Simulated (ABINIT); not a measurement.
# A GW chain in ABINIT: SnS2 (Berndtite-2T), part 3 of 3

Aim: the G0W0 gap of SnS2 (Berndtite-2T) on PBEsol, step by step.

ABINIT 10.8.3; PBEsol and many-body steps on it, plane waves. Known limits of the many-body steps: not at the basis limit; no spin-orbit coupling; coarse k mesh.

So far. Step 4 (Empty states on the mesh, 3×3×2 mesh, 242 bands): On this mesh the gap is 1.819 eV. The earlier step found 1.366 eV, so this mesh misses an edge. Step 5 (Screening, 3×3×2 mesh, 220 bands, screening to 179.6 eV): Local fields lower ε∞ by 14 %. On a Γ-centred mesh this coarse the value itself is usually too large, while a short band sum pulls it down.

The database entry behind the starting cell differs from later determinations by our own check (c about 0.5 % short), so it need not match the best structure at ambient conditions.

### Step 6. Self-energy, 3×3×2 mesh, 220 bands, screening to 179.6 eV

The self-energy is evaluated for the states that the input lists, and the levels follow from it, in one-shot runs by the linearised quasiparticle equation.

This step: G0W0 on PBEsol, plane waves, norm-conserving pseudopotentials.

Input file run.abi:

```
acell 3*1.0 Angstrom
rprim 
  3.639000000016 -0.000000000004 0.000000000000
  -1.819500000005 3.151466444388 0.000000000000
  0.000000000000 0.000000000000 5.868000000000
ntypat 2
znucl 50 16
natom 3
typat 1 2 2
xred 
  0.000000000000 0.000000000000 0.000000000000
  0.333333333333 0.666666666667 0.250000000000
  0.666666666667 0.333333333333 0.750000000000
pp_dirpath "pseudos"
pseudos "Sn.upf, S.upf"
ecut 38
ngkpt 3 3 2
nshiftk 1
shiftk 0 0 0
kptopt 1
chksymbreak 0
istwfk *1
occopt 1
irdwfk 1
optdriver 4
nband 220
gwcalctyp 0
ecutsigx 38
symsigma 1
nkptgw 3
kptgw 
  0.0000000000 0.0000000000 0.0000000000
  0.3333333333 0.0000000000 0.5000000000
  0.0000000000 0.0000000000 0.5000000000
bdgw 
  15 19
  16 19
  16 19
ecuteps 6.6
irdscr 1
ppmodel 1
indata_prefix "in"
outdata_prefix "out"
tmpdata_prefix "tmp"
```

Started as:

```sh
$ OMP_NUM_THREADS=1 mpirun -n 4 abinit run.abi > log
```

Numbers of over 12 decimals in the logs are rounded to 6 here.

The log of the run:

```text
.Version 10.8.3 of ABINIT. v10.8.2 released Aug 2026.

 Symmetries : space group P-3 m 1 (#164); Bravais hP (primitive hexag.)
[... echo of the input left out ...]
== DATASET  1 ==================================================================
-   mpi_nproc: 4, omp_nthreads: 1 (-1 if OMP is not activated)

--- !DatasetInfo
iteration_state: {dtset: 1, }
dimensions: {natom: 3, nkpt: 6, mband: 220, nsppol: 1, nspinor: 1, nspden: 1, mpw: 5155, }
cutoff_energies: {ecut:  38.0, pawecutdg:  -1.0, }
electrons: {nelect:   3.40000000E+01, charge:   0.00000000E+00, occopt:   1.00000000E+00, tsmear:   1.00000000E-02, }

 SIGMA: Calculation of the GW corrections

 Based on a program developped by R.W. Godby, V. Olevano, G. Onida, and L. Reining.
 Incorporated in ABINIT by V. Olevano, G.-M. Rignanese, and M. Torrent.
.Using double precision arithmetic ; gwpc =  8

[... cell and pseudopotentials left out ...]
--------------------------------------------------------------------------------

 ==== K-mesh for the wavefunctions ====
 Number of points in the irreducible wedge :     6
[... list of points left out ...]
 Together with 12 symmetry operations and time-reversal symmetry
 yields    18 points in the full Brillouin Zone.

 ==== Q-mesh for screening function ====
 Number of points in the irreducible wedge :     6
[... list of points left out ...]
 Together with 12 symmetry operations and time-reversal symmetry
 yields    18 points in the full Brillouin Zone.

 vcoul_init : cutoff-mode = AUXILIARY_FUNCTION
 q-points for optical limit:   1
     1)      0.000010    0.000020    0.000030
 setmesh: FFT mesh size selected  =    36x   36x   64
          total number of points  =        82944

 Number of electrons calculated from density =   34.0000; Expected =   34.0000
 average of density, n =  0.074868
 r_s =    1.4719
 omega_plasma =   26.3939 [eV]

 === KS Band Gaps ===
  >>>> For spin  1
   Minimum direct gap =   1.8593 [eV], located at k-point      :   0.0000  0.0000  0.0000
   Fundamental gap    =   1.8187 [eV], Top of valence bands at :   0.0000  0.0000  0.0000
                                       Bottom of conduction at :   0.3333  0.0000  0.5000
 SIGMA fundamental parameters:
 PLASMON POLE MODEL  1
 number of plane-waves for SigmaX                 5155
 number of plane-waves for SigmaC and W            373
 number of plane-waves for wavefunctions          5155
 number of bands                                   220
 number of independent spin polarizations            1
 number of spinorial components                      1
 number of k-points in IBZ                           6
 number of q-points in IBZ                           6
 number of symmetry operations                      12
 number of k-points in BZ                           18
 number of q-points in BZ                           18
 number of frequencies for dSigma/dE                 9
 frequency step for dSigma/dE [eV]                0.25
 number of omega for Sigma on real axis              0
 max omega for Sigma on real axis  [eV]           0.00
 zcut for avoiding poles [eV]                     0.10

 EPSILON^-1 parameters (SCR file):
 dimension of the eps^-1 matrix on file            373
 dimension of the eps^-1 matrix used               373
 number of plane-waves for wavefunctions          5155
 number of bands                                   220
 number of q-points in IBZ                           6
 number of frequencies                               2
 number of real frequencies                          1
 number of imag frequencies                          1

 matrix elements of self-energy operator (all in [eV])

 Perturbative Calculation

--- !SelfEnergy_ee
iteration_state: {dtset: 1, }
kpoint     : [   0.000,    0.000,    0.000, ]
spin       : 1
KS_gap     :    1.859
QP_gap     :    2.892
Delta_QP_KS:    1.033
data: !SigmaeeData |
     Band     E0 <VxcDFT>   SigX SigC(E0)      Z dSigC/dE  Sig(E)    E-E0       E
       15   4.435 -13.574 -16.290   1.903   0.769  -0.300 -14.199  -0.625   3.810
       16   4.435 -13.574 -16.290   1.903   0.769  -0.300 -14.199  -0.625   3.810
       17   4.824 -13.400 -16.051   1.787   0.771  -0.297 -14.067  -0.666   4.158
       18   6.683 -13.131  -8.840  -3.830   0.796  -0.257 -12.764   0.366   7.050
       19   8.331 -11.117  -6.266  -4.361   0.806  -0.240 -10.722   0.395   8.726

--- !SelfEnergy_ee
iteration_state: {dtset: 1, }
kpoint     : [   0.333,    0.000,    0.500, ]
spin       : 1
KS_gap     :    2.369
QP_gap     :    3.349
Delta_QP_KS:    0.980
data: !SigmaeeData |
     Band     E0 <VxcDFT>   SigX SigC(E0)      Z dSigC/dE  Sig(E)    E-E0       E
       16   3.724 -12.645 -15.550   2.035   0.772  -0.295 -13.317  -0.672   3.052
       17   4.274 -13.273 -16.028   1.919   0.769  -0.300 -13.916  -0.643   3.631
       18   6.643 -12.888  -8.910  -3.554   0.794  -0.260 -12.551   0.337   6.979
       19   9.670 -11.087  -6.245  -4.431   0.803  -0.245 -10.757   0.330  10.000

--- !SelfEnergy_ee
iteration_state: {dtset: 1, }
kpoint     : [   0.000,    0.000,    0.500, ]
spin       : 1
KS_gap     :    3.301
QP_gap     :    4.339
Delta_QP_KS:    1.038
data: !SigmaeeData |
     Band     E0 <VxcDFT>   SigX SigC(E0)      Z dSigC/dE  Sig(E)    E-E0       E
       16   4.577 -13.691 -16.363   1.864   0.770  -0.299 -14.313  -0.623   3.954
       17   4.577 -13.691 -16.363   1.864   0.770  -0.299 -14.313  -0.623   3.954
       18   7.878 -13.891  -9.378  -3.986   0.787  -0.270 -13.476   0.415   8.293
       19   8.413 -11.329  -6.435  -4.390   0.806  -0.241 -10.922   0.406   8.819

== END DATASET(S) ==============================================================
================================================================================

 -outvars: echo values of variables after computation  --------
           etotal      0.0000000000E+00
            nband         220
             nkpt           6
          spgroup         164
 [... the other variables as echoed above ...]

 Calculation completed.
```

Run time: 40 s. Hardware: 4 MPI ranks of Arm Neoverse V1, shared host; peak memory 1.1 GiB; 2.7 min of CPU time.

Numbers from this step:

- G0W0 gap on the points computed: 2.821 eV
- starting gap on the mesh: 1.819 eV
- k of the valence top: 0, 0, 0
- k of the conduction bottom: 0.3333, 0, 0.5
- Z at the valence top: 0.771
- Z at the conduction bottom: 0.794
- least direct G0W0 gap on the computed points: 2.892 eV

The gap on the mesh goes from 1.82 eV to 2.82 eV, a correction of +1.00 eV. The start differs from the 1.37 eV found before because the two sample other k points.

Limits: finite bands, cutoff and mesh; no spin-orbit coupling; coarse k mesh. v1 is the top filled band, c1 the lowest empty one. The levels before and after the correction (eV, zero at the valence-band top of each column):

```tsv
	conduction bottom	valence top
Kohn-Sham	1.82	0.00
G0W0	2.82	0.00
```

```tsv
	level	energy (eV)
Kohn-Sham	Γ v3-v2	-0.389
Kohn-Sham	Γ v1	0.000
Kohn-Sham	Γ c1	1.859
Kohn-Sham	Γ c2	3.508
Kohn-Sham	(0.333 0 0.5) v2	-1.100
Kohn-Sham	(0.333 0 0.5) v1	-0.550
Kohn-Sham	(0.333 0 0.5) c1	1.819
Kohn-Sham	(0.333 0 0.5) c2	4.846
G0W0	Γ v3-v2	-0.348
G0W0	Γ v1	0.000
G0W0	Γ c1	2.892
G0W0	Γ c2	4.568
G0W0	(0.333 0 0.5) v2	-1.106
G0W0	(0.333 0 0.5) v1	-0.527
G0W0	(0.333 0 0.5) c1	2.821
G0W0	(0.333 0 0.5) c2	5.842
```

### Step 7. Where the time went

Times are wall times on 4 MPI ranks of Arm Neoverse V1, shared host, good to a factor of about two.

```tsv
step	time	share	memory (GiB)
ground state	30 s	11 %	0.36
bands along the symmetry lines	41 s	14 %	0.42
empty states on the mesh	2 min	42 %	0.43
screening	53 s	19 %	1.1
self-energy	40 s	14 %	1.1
```

### Step 8. Results

```json
{
  "PBEsol gap": "1.32 eV, indirect",
  "G0W0 gap on the mesh": "2.82 eV",
  "G0W0 gap over the zone (rigid shift)": "2.32 eV",
  "GW settings": "3×3×2 mesh, 220 bands, screening to 179.6 eV, Godby-Needs plasmon pole",
  "known limits": "not at the basis limit; no spin-orbit coupling; coarse k mesh"
}
```

G0W0 moves the gap on the mesh from 1.82 eV to 2.82 eV (+1.00 eV), with Z of 0.77 and 0.79 at the edges. The mesh misses the band edges by 0.50 eV in all; a rigid shift gives 2.32 eV for the zone. Local fields lower the RPA ε∞ on this mesh from 13.78 to 11.89; a Γ-centred mesh this coarse tends to raise both, most where the direct gap is narrow, while a short band sum lowers them. Only 3 of the mesh's irreducible points were corrected, so a valley elsewhere could overtake. The dearest step here is «empty states on the mesh». Bands and cutoff are finite, so the gap is not at the basis limit. The miss can reach some tenths of an eV and take either sign; the mesh is an error of its own. In the G0W0 run levels were corrected at 3 k points alone, so a gap called «on the mesh» is the least over those, and an edge elsewhere would be missed. A denser mesh or path gives a starting gap of 1.32 eV: the GW mesh misses a band edge, so its gaps are not the fundamental one. The 3×3×2 mesh is coarse for this cell, which bears on the long-range parts of exchange and screening. The many-body steps are scalar-relativistic: spin-orbit coupling is not in them.

[Paths, hosts, dates, memory and timing lines, banners, echoed tables and standing remarks are left out of the program output.]

[Logs are printed without paths, hosts, clocks, repeated set-up lines and the standing remarks that a program may print on its own settings, such as how far it seeks lower states.]

[Runs of the session that timed out or met a known fault of the program may be left out.]

[Hosts, paths, dates, database ids (printed as entryN), source tags and the programs' standing remarks are cut or masked in the printed files.]

[G0W0 gaps are taken among the corrected bands and points alone; a level outside them can change the order at an edge.]

[Where the unnamed code stands beside ABINIT at settings called matched, ABINIT's density can come from a denser mesh and the files from another edition; pairs whose starting gaps differed by over 0.03 eV were left out, so agreement reads better than it is.]
